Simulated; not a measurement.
**From PBE to G0W0: NH4Br (P-43m)**

Aim: the quasiparticle gap of NH4Br (P-43m), starting from PBE.

Method: PBE, then G0W0 on it, plane waves, PAW.

## (1) Set-up

Symmetry: P-43m, No. 215, cubic system. The conventional cell has a = 4.000 Å, b = 4.000 Å, c = 4.000 Å, α = 90.00°, β = 90.00°, γ = 90.00°. H has 1 N at 1.03 Å nearest. Nearest to Br lie 4 H at 2.44 Å. N has 4 H at 1.03 Å nearest. Farther neighbours and most contacts between anions are not listed.

Structure file:

```cif
data_structure
_symmetry_space_group_name_H-M 'P 1'
_symmetry_Int_Tables_number 1
_cell_length_a 4.0000
_cell_length_b 4.0000
_cell_length_c 4.0000
_cell_angle_alpha 90.000
_cell_angle_beta 90.000
_cell_angle_gamma 90.000
_cell_volume 64.00
loop_
_atom_site_label
_atom_site_type_symbol
_atom_site_fract_x
_atom_site_fract_y
_atom_site_fract_z
_atom_site_occupancy
H1 H 0.14800 0.14800 0.14800 1
H2 H 0.14800 0.85200 0.85200 1
H3 H 0.85200 0.85200 0.14800 1
H4 H 0.85200 0.14800 0.85200 1
Br5 Br 0.50000 0.50000 0.50000 1
N6 N 0.00000 0.00000 0.00000 1
```

The cell and positions come from the Crystallography Open Database and are kept as given unless a step says otherwise. The default PAW set here is soft_2. Its files were made with PBE.

## (2) The PBE band structure

Levels along a band path and on the mesh show where this functional puts the band edges.

This step: DFT, PBE, plane waves, PAW.

input.yaml reads:

```yaml
crystal:
  lattice:
    - [4.0, 0.0, 0.0]
    - [0.0, 4.0, 0.0]
    - [0.0, 0.0, 4.0]
  atoms:
    - { symbol: H, position: [0.148, 0.148, 0.148] }
    - { symbol: H, position: [0.148, 0.852, 0.852] }
    - { symbol: H, position: [0.852, 0.852, 0.148] }
    - { symbol: H, position: [0.852, 0.148, 0.852] }
    - { symbol: Br, position: [0.5, 0.5, 0.5] }
    - { symbol: "N", position: [0.0, 0.0, 0.0] }
kpoints:
  mp_grid: { grid: [6, 6, 6] }
  band_path:
    path:
      - [[0.0, 0.0, 0.0], [0.0, 0.5, 0.0], [0.5, 0.5, 0.0], [0.0, 0.0, 0.0], [0.5, 0.5, 0.5], [0.0, 0.5, 0.0]]
      - [[0.5, 0.5, 0.5], [0.5, 0.5, 0.0]]
    npoints: 10
hamiltonian:
  xc: pbe
scf:
  occupations: { method: fermi_dirac, width: 0.02 }
  n_extra_bands: 6
output:
  forces: true
  stress: true
  eigenvalues: true
  write_density: true
  write_potential: true
  elf: true
  volumetric_format: npy
```

Run with:

```console
dft run input.yaml --threads 3 --pin off --max-ram 64512MiB --backend cuda --events-out ev --progress --plain --runs-dir out --devices 1 --max-vram 24GiB  # rebuilt from the run's record
```

Numbers of over 12 decimals in the logs are rounded to 6 here.

Log:

```text
scf.n_extra_bands = 6 over 8 filled bands (N_el = 16.0): the run solves 14 bands
GPUs: using 1 of 1 available (devices: 1).
Engine: dft, x86_64-unknown-linux-gnu
Pseudopotentials: kind: paw
Pseudopotential: H, paw, valence charge 1, recommended cutoff 420 eV (normal), H.paw
Pseudopotential: Br, paw, valence charge 7, recommended cutoff 420 eV (normal), Br.paw
Pseudopotential: N, paw, valence charge 5, recommended cutoff 420 eV (normal), N.paw
Functional definition: PBE
  parameter kappa = 0.804
  parameter beta = 0.066725
  exchange = pbe_x(kappa = kappa, mu = beta*pi^2/3)
  correlation = pbe_c(beta = beta)
device memory: the entry about to start is reckoned to put 0.7 GiB on a device that reports 71.9 GiB free (of which the cap on the GPU budget leaves the run 24.0 GiB)
GPU FFT provider: cuFFT
GPU libraries: cuBLAS 13.8.2, cuFFT 12.4.0, cuSOLVER 12.3.4
Crystal: 6 atoms, lattice volume = 64.000 Å³
Basis set: ecut = 420 eV, 1237 PW (Γ), exchange–correlation on 54×54×54 points (8 copies of the dense FFT grid, shifted against one another)
Bands: 14, of which v1, the nominal top of the filled ones, is band 8 counted from 1 (7 counted from 0)
Symmetry: 24 space group operations
Space group: P-43m (ITA 215), of the structure as read, at distance tolerance 4.0e-5 Å
k-points: 20 of 216 (time reversal used)
Non-local potential: H, projectors of the file, l = 0: 2, l = 1: 1
Non-local potential: Br, projectors of the file, l = 0: 2, l = 1: 2, l = 2: 2
Non-local potential: N, projectors of the file, l = 0: 2, l = 1: 2, l = 2: 1
PAW form: soft (Blöchl's): semilocal exchange-correlation on the pseudo side does not see the compensation charge
PAW one-centre angular grid: H, 110 points (default); XC on 64 Gauss nodes
PAW one-centre angular grid: Br, 110 points (default); XC on 64 Gauss nodes
PAW one-centre angular grid: N, 110 points (default); XC on 64 Gauss nodes
Initial density: superposition of atomic densities (neutral atoms: chi_scale 0, normalization atom), corrected by the library's trained network
Initial wavefunctions: pseudopotential atomic-orbital guess
GPU buffer pool allocated for 19683 grid points (all kernels)
GPU transforms: local potential and band sums: pruned to the plane-wave sphere, on 27×27×27
Functional: x = pbe(κ = 0.804, μ = 0.219515), c = pbe(β = 0.066725)
SCF iter   1: F=—  HF=-3233.834274 eV  |F-HF|=—  |Δ(HF+E_count)|=         —  Δρ=6.78e-4  dr2=1.85e-4  ethr=1.77e-3  ⟨swp⟩=6.3  Hψ=1861  notcnv=0
preconditioner: auto → none  [insulator: Δε(μ)=4.217 eV  Ē_g=15.586 eV  σ=0.020 eV  W_gap=1.00  n_scr=6 (ndim 8)  ℏωp=18.6 eV  f_vac=0.000  D(μ)=0.00/eV (n_scr^D=0)  ε∞_Penn≈2.4]
SCF iter   2: F=—  HF=-3233.832788 eV  |F-HF|=—  |Δ(HF+E_count)|=   1.49e-3  Δρ=2.99e-4  dr2=2.73e-5  ethr=1.16e-6  ⟨swp⟩=3.6  Hψ=818  notcnv=0  defer=20
SCF iter   3: F=—  HF=-3233.832005 eV  |F-HF|=—  |Δ(HF+E_count)|=   7.83e-4  Δρ=1.12e-4  dr2=6.14e-6  ethr=1.71e-7  ⟨swp⟩=2.0  Hψ=484  notcnv=0  defer=20
SCF iter   4: F=—  HF=-3233.832000 eV  |F-HF|=—  |Δ(HF+E_count)|=   5.37e-6  Δρ=4.63e-5  dr2=1.27e-6  ethr=3.84e-8  ⟨swp⟩=2.0  Hψ=404  notcnv=0  defer=20
iter 5 did not close the SCF: its close was put off for the readings that it lacked (scf_convergence_deferred on its scf_iter line)
SCF iter   5: F=-3233.832000 eV  HF=-3233.832000 eV  |F-HF|=3.00e-8  |Δ(HF+E_count)|=   6.39e-8  Δρ=1.01e-5  dr2=4.16e-8  ethr=7.96e-9  ⟨swp⟩=2.5  Hψ=428  notcnv=0  defer=20
SCF iter   6: F=-3233.832000 eV  HF=-3233.832000 eV  |F-HF|=9.60e-11  |Δ(HF+E_count)|=   4.02e-8  Δρ=1.99e-6  dr2=2.20e-9  ethr=2.60e-10  ⟨swp⟩=10.8  Hψ=1784  notcnv=0
SCF 1 converged in 6 iterations: F = -3233.832000 eV  dr2 = 2.20e-9
  greatest PAW one-centre occupation: 0.914 electrons in one spin orbital (limit 2), on the Br atom at site 4 (counted from 0), in its partial waves of l = 0
device memory: the entry about to start is reckoned to put 0.9 GiB on a device that reports 65.1 GiB free (of which the cap on the GPU budget leaves the run 24.0 GiB)
NSCF: frozen V_eff on 62 k-points, pencils in batches of 32, up to order 64
SCF converged after 6 iterations
Free energy (F): -3233.832000 eV
Harris-Foulkes:  -3233.832000 eV  (|F-HF|=9.60e-11)
Internal energy: -3233.832000 eV  (E = F + TS)
E sigma→0 (E₀):  -3233.832000 eV
Fermi energy:    3.298485 eV
--- Per-component energies (eV) ---
  E_band       = -94.685406
  E_kinetic    = 321.891458
  E_local      = -642.391730  (includes V_loc(G=0)·N_el)
  E_nonlocal   = 123.267393
  E_hartree    = 181.445511
  E_xc         = -360.075941
  E_vxc        = -225.654336  (∫ρ·V_xc dr)
  E_paw        = -2377.197613  (= ΣΔE_a)
  E_vpaw       = -34.683837  (= ΣTr[D̂ρ^β])
  E_aug_tail   = -0.004877  (compensation charges beyond the density's cutoff)
  E_ewald      = -480.766200
  E_smearing   = -0.000000  (= −TS)
  E_closure    = 0.000000  (closes the sum)
  Σ components = -3233.832000   (vs F -3233.832000, Δ=0.00e0)
--- Forces (eV/Å), atoms counted from 1 ---
  atom   1  H      0.34886430     0.34886430     0.34886430
  atom   2  H      0.34886430    -0.34886430    -0.34886430
  atom   3  H     -0.34886430    -0.34886430     0.34886430
  atom   4  H     -0.34886430     0.34886430    -0.34886430
  atom   5  Br     0.00000000    -0.00000000    -0.00000000
  atom   6  N     -0.00000000    -0.00000000     0.00000000
  max |Σ_I F_I| component: 5.52e-17 eV/Å
--- Stress (GPa, compression-positive) ---
        3.304111      -0.000000       0.000000
       -0.000000       3.304111      -0.000000
        0.000000      -0.000000       3.304111
  P = ⅓ Tr σ = 3.3041 GPa (33.041 kbar)
--- Band table (eV; the first three rows and the last of 20) ---
  k-point 0: bands = [... 4 lower, -6.5330, 1.0873, 1.0873, 1.0873, 5.3953, 8.1396, 8.1396, 10.9338, ... 2 higher]
  k-point 1: bands = [... 4 lower, -6.5142, 0.5236, 1.0580, 1.0580, 6.0492, 8.3925, 8.7633, 10.8188, ... 2 higher]
  k-point 2: bands = [... 4 lower, -6.4749, -0.3329, 0.9968, 0.9968, 7.3020, 9.1454, 9.6600, 10.6951, ... 2 higher]
  k-point 19: bands = [... 4 lower, -6.7485, -0.2666, -0.2666, -0.2666, 9.0486, 9.0486, 9.0486, 11.3784, ... 2 higher]
```

Elapsed: 8.2 s, on 1 × NVIDIA H100 80GB HBM3 (shared by 3 runs) with 3 threads of AMD EPYC 7R13 (Zen 3), shared host; peak memory 0.92 GiB.

Reading the cycles: dr2 is the Hartree energy of the density residual (eV), the measure of convergence; HF is the Harris–Foulkes estimate of the energy, which meets the free energy F at convergence.

Numbers from this step:

```
pressure             : 3.304 GPa
filled bands         : 8
gap                  : 4.223 eV
valence top at       : M
conduction bottom at : Γ
least direct gap     : 4.308 eV
```

Over mesh and path the gap is 4.223 eV, from k = (0.500, 0.500, 0.000) to k = Γ. The least direct gap found is 4.308 eV, at k = Γ.

The electronic bands at the labelled points (eV, zero at the top of the highest nominally filled band; v1 is the highest filled band, c1 the lowest empty one):

```csv
point,v4,v3,v2,v1,c1,c2,c3,c4
Γ,-7.71,-0.09,-0.09,-0.09,4.22,6.97,6.97,9.76
halfway,-7.67,-1.11,-0.14,-0.14,5.48,7.54,8.16,9.57
X,-7.63,-1.86,-0.21,-0.21,7.07,8.18,8.99,9.52
halfway,-7.57,-1.48,-0.68,-0.10,6.72,6.94,8.68,8.83
M,-7.53,-1.06,-1.06,0.00,5.66,6.58,8.07,8.07
halfway,-7.60,-1.13,-0.65,-0.12,6.03,7.73,8.79,9.03
Γ,-7.71,-0.09,-0.09,-0.09,4.22,6.97,6.97,9.76
halfway,-7.71,-0.91,-0.77,-0.77,6.85,8.06,8.37,8.37
R,-7.92,-1.44,-1.44,-1.44,7.88,7.88,7.88,10.21
halfway,-7.78,-1.35,-0.89,-0.59,6.67,7.69,8.17,8.76
X,-7.63,-1.86,-0.21,-0.21,7.07,8.18,8.99,9.52
jump to R,-7.92,-1.44,-1.44,-1.44,7.88,7.88,7.88,10.21
halfway,-7.73,-1.25,-1.25,-0.81,6.52,7.92,7.92,8.22
M,-7.53,-1.06,-1.06,0.00,5.66,6.58,8.07,8.07
```

Valence density in the ac plane at fractional y = 0.148, with atoms of H within 0.2 Å of it. It is the smooth field of the valence electrons, not physical close to the nuclei.

Ten even steps from '_' (0.0 e/Å³) to '@' (1.8 e/Å³), each cell a mean:
```
##==::______________..==%%@@
==::..______________..++@@%%
::..________________..--++==
______________________......
____________________________
____________________________
____________________________
____________________________
____________________________
____..______________________
::----..____________________
==##%%--..______________..::
##@@##--______________..::==
%%##==::______________::==##
```
Columns run along a (4.0 Å), rows up along c (4.0 Å). Atoms in or near the plane, at fractional coordinates: H at (0.15, 0.15), H at (0.85, 0.85).

ELF in the ac plane at fractional y = 0.148, with atoms of H within 0.2 Å of it. It is the smooth field of the valence electrons, not physical close to the nuclei.

Ten even steps from '0' (0.01) to '9' (0.99), each cell a mean:
```
76531000016999
75310000017999
63100001014999
31000123211476
00001344421111
00013455542000
00013566543100
00012456542000
00001345431000
35521123310001
79972011100013
89995000000135
89995000001356
78873000003677
```
Columns run along a (4.0 Å), rows up along c (4.0 Å). Atoms in or near the plane, at fractional coordinates: H at (0.15, 0.15), H at (0.85, 0.85).

## (3) G0W0 on the 4×4×4 mesh

G0W0 replaces the xc potential by a self-energy built once from the orbitals of the start. Levels are corrected in the window of bands that the input names, at points of the mesh.

This step: G0W0 on PBE, plane waves, PAW.

input.yaml, the sections that differ from step 2:

```yaml
kpoints:
  mp_grid: { grid: [4, 4, 4] }
scf:
  occupations: { method: fixed }
gw:
  n_empty_bands: 411
  ecut_chi: 200.0
  qp_bands: [v2, c2]
  qp_kpoints: band_edges
  screening: { model: contour_deformation }
# crystal, hamiltonian: as in step 2
# output: removed
```

Log:

```text
GPUs: using 1 of 1 available (devices: 1).
[...]
GPU FFT provider: cuFFT
GPU libraries: cuBLAS 13.8.2, cuFFT 12.4.0, cuSOLVER 12.3.4
Crystal: 6 atoms, lattice volume = 64.000 Å³
Basis set: ecut = 420 eV, 1237 PW (Γ)
Bands: 14, of which v1, the nominal top of the filled ones, is band 8 counted from 1 (7 counted from 0)
Symmetry: 24 space group operations
[...]
k-points: 10 of 64 (time reversal used)
[...]
GPU buffer pool allocated for 19683 grid points (all kernels)
[...]
SCF iter   1: F=—  HF=-3233.831638 eV  |F-HF|=—  |Δ(HF+E_count)|=         —  Δρ=6.39e-4  dr2=1.39e-4  ethr=1.77e-3  ⟨swp⟩=5.8  Hψ=722  notcnv=0  defer=33
[...]
SCF iter   6: F=-3233.829217 eV  HF=-3233.829217 eV  |F-HF|=5.95e-9  |Δ(HF+E_count)|=   9.59e-9  Δρ=3.31e-6  dr2=8.95e-9  ethr=2.07e-10  ⟨swp⟩=7.0  Hψ=767  notcnv=0
SCF 1 converged in 6 iterations: F = -3233.829217 eV  dr2 = 8.95e-9
[...]
NSCF: frozen V_eff on 10 k-points, pencils in batches of 32, up to order 56
the band table was solved once the SCF had ended and its energy, with any forces and stress, was formed, with the checks that follow a solve (915 applications of the Hamiltonian). They found nothing against the state; the energy, forces and stress were not computed again (output.eigenvalues in the input reference)
[...]
NSCF: frozen V_eff on 10 k-points
G₀W₀ screening: q 1/10
[... further progress lines ...]
SCF converged after 6 iterations
Free energy (F): -3233.829217 eV
[...]
Internal energy: -3233.829217 eV  (E = F + TS)
E sigma→0 (E₀):  -3233.829217 eV
Fermi energy:    1.175574 eV
[...]
--- Band table (eV; the first three rows and the last of 10) ---
  k-point 0: bands = [... 4 lower, -6.5343, 1.0904, 1.0904, 1.0904, 5.3963, 8.1410, 8.1410, 10.9336, ... 2 higher]
  k-point 1: bands = [... 4 lower, -6.4962, 0.0676, 1.0309, 1.0309, 6.6532, 8.7089, 9.3366, 10.7392, ... 2 higher]
  k-point 2: bands = [... 4 lower, -6.4563, -0.6876, 0.9680, 0.9680, 8.2439, 9.3505, 10.1664, 10.6899, ... 2 higher]
  k-point 9: bands = [... 4 lower, -6.7497, -0.2638, -0.2638, -0.2638, 9.0492, 9.0492, 9.0492, 11.3794, ... 2 higher]
--- G₀W₀: contour deformation, 6 samples at zero and on the imaginary axis and 2 off it, 64 q-points, 411 empty bands' worth ---
  eigenvalues of the whole cell's RPA ε∞ on this k-mesh (on a slab, of 1 + 4πα/V) = 2.9062, 2.9062, 2.9062; static W/v taken at q = 0 is 0.344096
  bands read: the sum over 419 bands ends inside a degenerate multiplet in 3 slots, whose members it reads at an even weight; the widest, k=0: bands 418 to 420 (counted from 1) at 2/3 each
  gw.qp_kpoints: band_edges: 7 of 10 stored k-points solved, in 1 pass; an edge of the gap read off the rows below is read off those points alone
    valence top: of the k-points left out ik 7 came nearest to being solved in a further pass, in band 8 (counted from 1, as in the quasiparticle table): it holds the edge there only if its correction is more favourable than any solved in that band by at least 0.585 eV; those differ by 0.111 eV
    conduction bottom: of the k-points left out ik 8 came nearest to being solved in a further pass, in band 9 (counted from 1, as in the quasiparticle table): it holds the edge there only if its correction is more favourable than any solved in that band by at least 2.290 eV; those differ by 0.212 eV
    ik  band        ε_KS         Σx   Σc(E_QP)       V_xc       Z   E_QP_lin       E_QP  E_QP is
     0     7      1.0904   -19.6594     1.9865   -15.9152  0.7986    -0.7048    -0.6673  root
     0     8      1.0904   -19.6594     1.9865   -15.9152  0.7986    -0.7048    -0.6673  root
     0     9      5.3963    -6.3278    -3.5543   -10.5658  0.8416     6.0836     6.0800  root
     0    10      8.1410    -3.2194    -3.4966    -7.1821  0.8484     8.6089     8.6070  root
     1     7      1.0309   -19.4920     1.9958   -15.7321  0.7982    -0.7715    -0.7332  root
     1     8      1.0309   -19.4920     1.9958   -15.7321  0.7982    -0.7715    -0.7332  root
     1     9      6.6532    -6.8496    -3.6916   -11.2906  0.8348     7.4073     7.4025  root
     1    10      8.7089    -3.1825    -3.5713    -7.2370  0.8460     9.1941     9.1920  root
     2     7      0.9680   -19.3120     2.0046   -15.5374  0.7978    -0.8412    -0.8021  root
     2     8      0.9680   -19.3120     2.0046   -15.5374  0.7978    -0.8412    -0.8021  root
     2     9      8.2439    -6.0030    -3.8878   -10.7372  0.8313     9.0973     9.0903  root
     2    10      9.3505    -7.7376    -4.3141   -12.9653  0.8097    10.2750    10.2640  root
     3     7      0.5232   -19.1066     2.1190   -15.1850  0.7958    -1.3224    -1.2793  root
     3     8      1.0537   -19.4894     1.9915   -15.7333  0.7982    -0.7493    -0.7110  root
     3     9      7.2072    -6.5404    -3.7754   -11.1139  0.8334     8.0110     8.0053  root
     3    10      8.9055    -4.5368    -3.7887    -8.9927  0.8358     9.5770     9.5727  root
     4     7      0.4926   -19.0307     2.1297   -15.0943  0.7953    -1.3580    -1.3141  root
     4     8      1.0733   -19.4768     1.9869   -15.7245  0.7982    -0.7303    -0.6920  root
     4     9      7.8936    -5.7082    -3.8086   -10.2756  0.8325     8.6579     8.6525  root
     4    10      8.1108    -5.4225    -3.8436   -10.1367  0.8356     8.9885     8.9814  root
     5     7      0.1186   -18.9966     2.2554   -14.9013  0.7926    -1.7690    -1.7213  root
     5     8      1.1756   -19.6466     1.9724   -15.9113  0.7985    -0.6250    -0.5874  root
     5     9      6.8338    -4.9522    -3.6048    -9.2367  0.8410     7.5173     7.5135  root
     5    10      7.7529    -5.0945    -3.7641    -9.7185  0.8396     8.6193     8.6127  root
     9     7     -0.2638   -18.0944     2.3277   -13.8984  0.7892    -2.1862    -2.1321  root
     9     8     -0.2638   -18.0944     2.3277   -13.8984  0.7892    -2.1862    -2.1321  root
     9     9      9.0492    -5.5747    -3.9508   -10.4173  0.8275     9.9492     9.9410  root
     9    10      9.0492    -5.5747    -3.9508   -10.4173  0.8275     9.9492     9.9410  root
```

It took 16 s on 1 × NVIDIA H100 80GB HBM3 (shared by 3 runs) with 3 threads; peak memory 1.4 GiB; 16 s of CPU time.

This step gave:

| Item | Value |
| --- | --- |
| bands summed | 419 |
| RPA ε∞ on this mesh (eigenvalues) | 2.906, 2.906, 2.906 |
| plane waves in the screening matrix | 437 |
| q-points in the mesh | 64 |
| G0W0 gap over the corrected points | 6.667 eV |
| k of the valence top | 0, -0.5, -0.5 |
| k of the conduction bottom | 0, 0, 0 |
| starting gap on the mesh | 4.221 eV |
| Z at the valence top | 0.7985 |
| Z at the conduction bottom | 0.8416 |
| least direct G0W0 gap over the corrected points | 6.747 eV |

Over 7 of 10 irreducible mesh points the G0W0 gap is 6.667 eV, from k = (0.000, -0.500, -0.500) to k = Γ. The PBE gap of this run on the mesh is 4.221 eV. The two states that bound the G0W0 gap lie that far apart at the start, so the correction of the gap is 6.667 − 4.221 = +2.446 eV. The start of this run differs from the step before in mesh (6×6×6 and 4×4×4).

Labels follow the order of the start: v1 is the top filled band, c1 the lowest empty one; levels that stay degenerate share a row, the window can cut a multiplet, doubted levels are not marked in this list, bands outside the window were not corrected, and the list may be a part of the corrected levels. Levels before and after the correction, in eV, zero at the valence-band top of each column:

|  | conduction bottom | valence top |
| --- | --- | --- |
| Kohn-Sham | 4.22 | 0.00 |
| G0W0 | 6.67 | 0.00 |

|  | level | occupation | energy (eV) |
| --- | --- | --- | --- |
| Kohn-Sham | Γ v2-v1 | 2 | -0.085 |
| Kohn-Sham | Γ c1 | 0 | 4.221 |
| Kohn-Sham | Γ c2 | 0 | 6.965 |
| Kohn-Sham | (0 -0.5 -0.5) v2 | 2 | -1.057 |
| Kohn-Sham | (0 -0.5 -0.5) v1 | 2 | 0.000 |
| Kohn-Sham | (0 -0.5 -0.5) c1 | 0 | 5.658 |
| Kohn-Sham | (0 -0.5 -0.5) c2 | 0 | 6.577 |
| G0W0 | Γ v2-v1 | 2 | -0.080 |
| G0W0 | Γ c1 | 0 | 6.667 |
| G0W0 | Γ c2 | 0 | 9.194 |
| G0W0 | (0 -0.5 -0.5) v2 | 2 | -1.134 |
| G0W0 | (0 -0.5 -0.5) v1 | 2 | 0.000 |
| G0W0 | (0 -0.5 -0.5) c1 | 0 | 8.101 |
| G0W0 | (0 -0.5 -0.5) c2 | 0 | 9.200 |

The parts of the quasiparticle energy for the two states that bound the G0W0 gap, in eV on the run's own scale (QP = start + Σx + Σc − Vxc, with Σc at the quasiparticle energy):

```csv
edge,k,band,start,Σx,Σc,Vxc,Z,QP
valence top,"(0.000, -0.500, -0.500)",8,1.176,−19.647,1.972,−15.911,0.798,−0.587
conduction bottom,Γ,9,5.396,−6.328,−3.554,−10.566,0.842,6.080
```

[end of part 1 of 2]

[Paths, hosts, dates, memory and timing lines, banners, echoed tables and standing remarks are left out of the program output.]

[Logs are printed without paths, hosts, clocks, repeated set-up lines and the standing remarks that a program may print on its own settings, such as how far it seeks lower states.]

[Runs of the session that timed out or met a known fault of the program may be left out.]

[Cells called generated may have been cut or substituted from an entry of the Crystallography Open Database or the Materials Project.]

[Hosts, paths, dates, database ids (printed as entryN), source tags and the programs' standing remarks are cut or masked in the printed files.]

[Where an RPA ε∞ is given, it is that of the G0W0 mesh and is not shown converged in it. Names of k-points follow the symmetry that the program found, which can be lower than the space group named. Band edges on a path are those of the sampled points; other points can move an edge, and change direct to indirect where valleys lie close.]

[Hybrid gaps are those of their k-mesh and are not shown converged in it.]
